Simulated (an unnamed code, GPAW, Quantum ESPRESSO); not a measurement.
# Trilayer ABC graphene: surface electronic structure, part 6 of 7

Aim: the bands that angle-resolved photoemission would see on trilayer ABC graphene, and the vacuum level.

What experiments report for this system:
- Work function, 3 ML region: 4.45 eV (threshold X-PEEM, erfc fit, Schottky corrected; furnace (CCS) grown on 6H-SiC(000-1), 3 ML region; local micron-scale region on SiC; graphene electron-doped by interface charge transfer; Schottky-corrected threshold). “Microscopic correlation between chemical and electronic states in epitaxial graphene on SiC(000-1)”, 2011, arxiv:1104.1359.

unnamed code, Quantum ESPRESSO 7.5 and GPAW 26.7.0; DFT, PBEsol, plane-wave PAW, default files, scalar-relativistic (the session's first sound run).

So far, work function, upper face (eV): step 3 (relaxation, PBEsol) 4.32; step 4 (bands by layer, PBEsol) 4.32; step 5 (with LDA) 4.54; step 7 (Quantum ESPRESSO: planar potential) 4.32.

### Step 10. The same cell in GPAW

This step: DFT, PBEsol, PAW datasets of GPAW, plane waves, scalar-relativistic (GPAW 26.7.0).

GPAW, with its own PAW datasets and plane waves, is a further check on the main run's cell.

Contents of run.py:

```python
import json
import numpy as np
from ase import Atoms
from ase.parallel import paropen
from gpaw import GPAW, PW, FermiDirac, Mixer, MixerDif, setup_paths

setup_paths.insert(0, '.')
atoms = Atoms(['C', 'C', 'C', 'C', 'C', 'C'],
              cell=[[2.456455, -0.0, 0.0], [1.228117, 2.127416, 0.0], [0.0, 0.0, 22.006312]],
              scaled_positions=[[0.860926, 0.860926, 0.659189], [0.194275, 0.194275, 0.659159], [0.185059, 0.185059, 0.500015], [0.518409, 0.518409, 0.499985], [0.509192, 0.509192, 0.340841], [0.842542, 0.842542, 0.340811]],
              pbc=(True, True, True))
params = dict(mode=PW(500),
              xc='PBEsol',
              kpts={'size': (18, 18, 1), 'gamma': True},
              occupations=FermiDirac(0.05),
              nbands=-8,
              maxiter=200,
              txt='gs.txt',
              mixer=Mixer(0.05, 8, 80))
atoms.calc = calc = GPAW(**params)
atoms.get_potential_energy()
ef = calc.get_fermi_level()
nk, ns = len(calc.get_ibz_k_points()), calc.get_number_of_spins()
out = dict(free=atoms.get_potential_energy(force_consistent=True), ef=ef, nel=calc.get_number_of_electrons(), cell=atoms.cell[:], frac=atoms.get_scaled_positions(wrap=False),
           eig=[[calc.get_eigenvalues(k, s) for k in range(nk)] for s in range(ns)], forces=atoms.get_forces(apply_constraint=False))
out['v'] = calc.get_electrostatic_potential().mean(axis=(0, 1))
out['site_potential'] = calc.get_atomic_electrostatic_potentials()
dos = calc.dos(shift_fermi_level=False)
e = ef + np.arange(-30, 12, 0.05)
out['e'], out['dos'] = e - ef, dos.raw_dos(e, width=0.15)
kpts = [[-0.333333, 0.333333, 0.0], [-0.366667, 0.316667, 0.0], [-0.4, 0.3, 0.0], [-0.433333, 0.283333, 0.0], ..., [-0.35, 0.3, 0.0]]  # list cut here
bands = calc.fixed_density(kpts=kpts, symmetry='off', txt='bands.txt', convergence={'bands': -2})
out['band_e'] = [[bands.get_eigenvalues(k, s) for k in range(len(kpts))] for s in range(ns)]
bands.write('bands.gpw', mode='all')
with paropen('out.json', 'w') as f:
    json.dump(out, f, default=lambda a: a.tolist())
```

On the command line:

```console
gpaw-setup -f PBEsol C > setup.log
OMP_NUM_THREADS=1 mpirun -n 4 gpaw python run.py > run.log
```

Numbers of over 12 decimals in the logs are rounded to 6 here.

What it wrote:

```text
__  _  _
 | _ |_)|_||  |
 |__||  | ||/\| - 26.7.0

units:  Angstrom and eV
cores:  4
OpenMP: True

Versions:

Paths:

Git-hashes:

OMP_NUM_THREADS: 1

Environment variables:
  GPAW_CPUPY:          False
  GPAW_DEBUG:          False
  GPAW_MPI_BACKEND:    cgpaw
  GPAW_MPI_OPTIONS:    None
  GPAW_NO_C_EXTENSION: False
  GPAW_NO_GPU_MPI:     False
  GPAW_TRACE:          False
  GPAW_USE_GPUS:       False

Input parameters:
  mode=PW(ecut=500.0),
  kpts=MonkhorstPack(size=(18, 18, 1), gamma=True),
  maxiter=200,
  mixer=Pulay(name='pulay', nmaxold=8, beta=0.05, weight=80, sigma=0.015, g_ss=None),
  nbands=-8,
  occupations=Occupations(name='fermi-dirac', width=0.05, fixmagmom=False),
  xc=XC(name='PBEsol')

Diagonalizing LCAO Hamiltonian
Converting LCAO to pw mode

       C      C

       C  C

          C   C

Atoms  # Å, Bohr magnetons
|   | symbol |        x |        y |         z |    initial magnetic moments |
|---|--------|----------|----------|-----------|-----------------------------|
| 0 |      C | 3.172144 | 1.831548 | 14.506319 | ( 0.0000,  0.0000,  0.0000) |
| 1 |      C | 0.715820 | 0.413304 | 14.505659 | ( 0.0000,  0.0000,  0.0000) |
| 2 |      C | 0.681863 | 0.393697 | 11.003486 | ( 0.0000,  0.0000,  0.0000) |
| 3 |      C | 1.910115 | 1.102872 | 11.002826 | ( 0.0000,  0.0000,  0.0000) |
| 4 |      C | 1.876155 | 1.083263 |  7.500653 | ( 0.0000,  0.0000,  0.0000) |
| 5 |      C | 3.104407 | 1.792437 |  7.499993 | ( 0.0000,  0.0000,  0.0000) |

Unit cell  # Å
| periodic |        x |         y |         z |   lengths |    angles |
|----------|----------|-----------|-----------|-----------|-----------|
|      yes | 2.456455 | -0.000000 |  0.000000 |  2.456455 | 90.000000 |
|      yes | 1.228117 |  2.127416 |  0.000000 |  2.456455 | 90.000000 |
|      yes | 0.000000 |  0.000000 | 22.006312 | 22.006312 | 60.002973 |

Number of symmetries: 1
Symmetry operations  # r_c * U_cc + t_c -> r_c
|   | kind |            matrix            |
|---|------|------------------------------|
| 0 |  E   |  1, 0, 0,  0, 1, 0,  0, 0, 1 |

BZ-sampling:
  Number of BZ points: 324
  Number of IBZ points: 164

  Monkhorst-Pack size: [18, 18, 1]
  Monkhorst-Pack shift: [0.027778, 0.027778, 0.0]

K-points  # in reciprocal-cell coordinates
|     |                                coordinates |     weight |
|-----|--------------------------------------------|------------|
|   0 | ( -0.00000000,  -0.00000000,   0.00000000) | 0.00308642 |
|   1 | ( -0.00000000,   0.05555556,   0.00000000) | 0.00617284 |
|   2 | ( -0.00000000,   0.11111111,   0.00000000) | 0.00617284 |
|   3 | ( -0.00000000,   0.16666667,   0.00000000) | 0.00617284 |
|   4 | ( -0.00000000,   0.22222222,   0.00000000) | 0.00617284 |
|   5 | ( -0.00000000,   0.27777778,   0.00000000) | 0.00617284 |
|   6 | ( -0.00000000,   0.33333333,   0.00000000) | 0.00617284 |
|   7 | ( -0.00000000,   0.38888889,   0.00000000) | 0.00617284 |
|   8 | ( -0.00000000,   0.44444444,   0.00000000) | 0.00617284 |
|   9 | ( -0.00000000,   0.50000000,   0.00000000) | 0.00308642 |
| ... |                                            |            |
| 163 | (  0.50000000,   0.50000000,   0.00000000) | 0.00308642 |

Plane wave coefficients: 2973
Cutoff: 500.0 eV

Spin-components: 1 (collinear spins)
Bands:           20
Projectors:      30
Spin-degeneracy: 2
Datatype:        complex128

  Storage: CPU
  Wave functions: 155_708_160 bytes (38_927_040 per core)
  Projectors: 155_708_160 bytes (38_927_040 per core)

Parallelization:
  kpt:    4
  domain: 1
  band:   1

Density:
  Valence electrons: 24.0
  Components: 1
  Grid points: [ 14  14 120]
  Charge: 0.0  # |e|

Potential:
  Grid points: [ 14  14 120]

species:
  C:
    name:    Carbon
    Z:       6.0
    valence: 4
    core:    2
    charge:  0.0  # [|e|]
    compensation charges:
      type: gauss
      rc: 0.20  # [Å]
      lmax: 2
    cutoffs:
      filter: 1.14  # [Å]
      core: 1.14  # [Å]
    projectors
    | kind |    occ | energy [eV] | rcut [Å] |
    |------|--------|-------------|----------|
    |   2s |  2.000 |     -13.648 |    0.635 |
    |   2p |  2.000 |      -5.232 |    0.635 |
    |    s |        |      13.563 |    0.635 |
    |    p |        |      21.979 |    0.635 |
    |    d |        |       0.000 |    0.635 |

    Using partial waves for C as LCAO basis

Reference energy: -6137.771792  # eV

eigensolver:
  PPCG
  Converge bands: occupied
  niter=2

density mixing:
  Pulay-Mixer
  Linear mixing parameters: 0.05
  Old densities: 8
  Fourier metric: weight=80, sigma=0.015

occupation numbers:
  Fermi-Dirac:
    width: 0.0500  # eV

poisson solver:
  ecut: 4000.0  # eV

xc functional:
  name: PBEsol with 2 nearest neighbor stencil

convergence criteria:
- Maximum [total energy] change in last 3 cyles: 0.0005 eV / valence electron
- Maximum integral of absolute [dens]ity change: 0.0001 electrons / valence electron
- Maximum integral of absolute [eigenst]ate change: 4e-08 eV^2 / valence electron
maximum number of iterations: 200

SCF iterations
|iter     |      energy | eigst |  dens |
|---------|-------------|-------|-------|
|iter:   1|  -60.917464 | +0.62 |       |
|iter:   2|  -60.553165 | -1.02 | -0.75 |
|iter:   3|  -57.889948 | -0.70 | -0.78 |
|iter:   4|  -57.775255 | -2.10 | -1.49 |
|iter:   5|  -57.799174 | -2.86 | -1.55 |
|iter:   6|  -57.797140 | -3.30 | -2.06 |
|iter:   7|  -57.796197c| -4.03 | -2.41 |
|iter:   8|  -57.796198c| -5.44 | -3.15 |
|iter:   9|  -57.796257c| -5.68 | -3.19 |
|iter:  10|  -57.796252c| -6.84 | -3.42 |
|iter:  11|  -57.796256c| -6.89 | -3.51 |
|iter:  12|  -57.796256c| -7.05 | -3.82 |
|iter:  13|  -57.796256c| -7.93c| -4.35c|

Converged in 13 steps
Energy contributions relative to reference atoms: (reference = -6137.771792)

Energy contributions:
  Kinetic:          56.745244
  Coulomb:         -57.566452
  Zero:              0.057704
  External:          0.000000
  Xc:              -57.032285
  Entropy:          -0.000933
  Spinorbit:         0.000000
  ----------------------------
  Free energy:     -57.796723
  Extrapolated:    -57.796256

dipole moment: (1.804947, 1.042149, 0.000033)  # |e|*Ang

Fermi level: 0.492
Eigenvalues  # (at kpt = [-0.000, -0.000, 0.000])
| band index |      eig [eV] | occ [0-2] |
|------------|---------------|-----------|
|          0 |       -19.153 |     2.000 |
|        ... |               |           |
|          4 |        -7.241 |     2.000 |
|          5 |        -6.648 |     2.000 |
|          6 |        -2.506 |     2.000 |
|          7 |        -2.505 |     2.000 |
|          8 |        -2.504 |     2.000 |
|          9 |        -2.501 |     2.000 |
|         10 |        -2.498 |     2.000 |
|         11 |        -2.495 |     2.000 |
|         12 |         3.948 |     0.000 |
|         13 |         4.263 |     0.000 |
|         14 |         4.898 |     0.000 |
|         15 |         5.906 |     0.000 |
|         16 |         6.303 |     0.000 |
|         17 |         8.189 |     0.000 |
|         18 |         8.470 |     0.000 |
|         19 |         8.855 |     0.000 |

Gap: 0.010 eV
Transition (v -> c):
  (s=0, k=102, n=11, [0.33, -0.33, 0.00]) -> (s=0, k=102, n=12, [0.33, -0.33, 0.00])
No difference between direct/indirect transitions

Forces  # eV/Ang
|        x |        y |        z |
|----------|----------|----------|
|  0.00179 |  0.00099 |  0.00110 |  # C    0
| -0.00301 | -0.00170 |  0.01110 |  # C    1
|  0.00267 |  0.00150 |  0.00084 |  # C    2
| -0.00278 | -0.00156 | -0.00085 |  # C    3
|  0.00322 |  0.00182 | -0.01112 |  # C    4
| -0.00218 | -0.00121 | -0.00117 |  # C    5

  Forces:  0.309  #

Max RSS: 294.168  # MiB
```

This step gave:

| Property | Result |
| --- | --- |
| free energy | -57.7967 eV |
| Fermi energy | 0.4924 eV |
| work function, upper face | 4.316 eV |
| work function, lower face | 4.316 eV |
| DOS at the Fermi level | 0.101 states/eV/cell |

A(k,E), total over k along the path and E. Zero: Fermi level.

Ten even steps from '_' (0.0 eV⁻¹) to '@' (7.3 eV⁻¹), each cell a mean:
```
______::..__________..::::::..____________..________________
______--__________________________________--________________
____::..__________________________________..::______________
____::______________________________________------::..______
__::..________________________________________::----++==____
..--__________________________________________________::==__
==..____________________________________________________..++
**______________________________________________________..**
::::____________________________________________________--::
__::..________________________________________________--::__
____::____________________________________________::==::____
____::..____________________________________::======::______
____..::______________--%%==______________..--::..__________
______::::__________==@@++@@**..__________::..______________
________::..______==**______++++..______::::________________
________..::____::==::______..--++..__..::__________________
__________::..__==--__________--..++--::..__________________
__________..::++--..____________--..**++..__________________
____________==++++______________==--::--++--________________
____________==**::..__________..::++..____--++++--__________
__________--::--::::::::....::::::--____________::--________
__________----__..::::::..::::::....::____________::..______
```
Columns: k along the path (Å⁻¹) from 0 to 4.03; rows upwards: E (eV) from -7.7 to 3.7.

Peaks of A(k,E) at the labelled points: for each region the eleven nearest the zero at most, each over 6 % of that point's highest, and the highest may be left out; weight and spread sum the levels within three half widths or 0.3 eV, so near peaks share levels. Peaks of the spectral function:

```csv
point,weight on,E (eV),A (1/eV),weight near the peak,rms spread of levels (eV)
K,total,-0.26,7.361,4,0.132
K,total,0,7.946,6,0.216
K,total,0.26,7.341,4,0.133
K,top,-0.26,2.025,1.487,0.124
K,top,0,3.554,2.001,0.188
K,top,0.26,2.081,1.507,0.126
K,middle,-0.26,3.311,1.027,0.032
K,middle,0.26,3.18,0.986,0.033
Γ,total,-7.14,3.282,1,0
Γ,total,-3,19,6,0.004
Γ,total,3.46,3.481,1,0
Γ,top,-7.14,0.866,0.257,0
Γ,top,-3,6.346,2,0.003
Γ,top,3.46,1.271,0.361,0
Γ,middle,-7.14,1.55,0.485,0
Γ,middle,-3,6.312,2,0.005
Γ,middle,3.46,0.408,0.126,0
M,total,-6.42,9.436,3,0.011
M,total,-2.6,4.033,2,0.099
M,total,-2.4,4.353,3,0.172
M,total,-2.2,3.912,2,0.111
M,total,1.44,3.734,2,0.134
M,total,1.7,4.245,3,0.189
M,total,1.88,4.033,2,0.097
M,top,-6.42,3.151,1,0.009
M,top,-2.4,1.862,1,0.15
M,top,-2.2,1.191,0.765,0.106
M,top,1.44,1.102,0.764,0.128
M,top,1.7,1.829,1.001,0.166
M,middle,-6.42,3.134,1,0.013
M,middle,-2.6,1.773,0.544,0.032
M,middle,-2.18,1.545,0.47,0.038
M,middle,1.44,1.53,0.472,0.051
M,middle,1.9,1.75,0.544,0.034
```

From the Fermi level. Planar mean, electrostatic potential against z:

z (Å), planar mean, electrostatic potential (eV) and a bar from the least value:
```
        0        4.3 ##############################
        1        4.3 ##############################
        2        4.3 ##############################
        3        4.3 ##############################
        4        4.3 ##############################
        5        4.3 ##############################
        6        3.9 ##############################
        7       -8.8 ####################
        8       -8.8 ####################
        9        3.9 ##############################
       10        2.0 ############################
       11      -35.9 
       12        1.9 ############################
       13        3.9 ##############################
       14       -8.6 ####################
       15       -9.1 ####################
       16        3.9 ##############################
       17        4.3 ##############################
       18        4.3 ##############################
       19        4.3 ##############################
       20        4.3 ##############################
       21        4.3 ##############################
```

The DOS has structure finer than the step of the table below, so its rows give means over 0.5 eV, whole bins alone (the curve runs from -20.9 to 7.2 eV). Peaks (eV: height): -8.20: 2.86, -7.20: 2.78, -6.60: 3.67, -6.10: 3.17, -5.30: 2.50, -4.70: 3.08, -4.10: 2.74.

Table of DOS by E, zero at the Fermi level; means over each step:

```csv
E (eV),DOS (states/eV/cell)
-20.5,0
-20.0,0.0114
-19.5,0.572
-19.0,0.906
-18.5,0.906
-18.0,0.916
-17.5,1.03
-17.0,0.963
-16.5,0.794
-16.0,1.17
-15.5,0.800
-15.0,1.19
-14.5,1.03
-14.0,0.964
-13.5,0.675
-13.0,0.821
-12.5,1.20
-12.0,1.11
-11.5,0.988
-11.0,0.871
-10.5,0.983
-10.0,1.01
-9.5,1.18
-9.0,1.45
-8.5,0.743
-8.0,1.88
-7.5,1.81
-7.0,2.30
-6.5,3.01
-6.0,2.62
-5.5,2.17
-5.0,1.77
-4.5,1.65
-4.0,1.95
-3.5,1.53
-3.0,1.52
-2.5,1.27
-2.0,1.07
-1.5,0.584
-1.0,0.366
-0.5,0.150
0.0,0.0922
0.5,0.123
1.0,0.513
1.5,1.17
2.0,1.23
2.5,0.967
3.0,0.804
3.5,0.768
4.0,1.19
4.5,1.07
5.0,1.36
5.5,1.31
6.0,1.53
6.5,1.75
```

Levels are drawn here with a half width of 0.1 eV, so heights of A(k,E) don't compare between steps with other widths.

[end of part 6 of 7]

[Logs are printed without paths, hosts, clocks, repeated set-up lines and the standing remarks that a program may print on its own settings, such as how far it seeks lower states.]

[Hosts, paths, dates, database ids (printed as entryN), source tags and the programs' standing remarks are cut or masked in the printed files.]

[Maps of the electrostatic potential energy from the unnamed code leave out the sawtooth potential of an applied field or a dipole correction, so their vacuum need not be flat; work functions include it.]
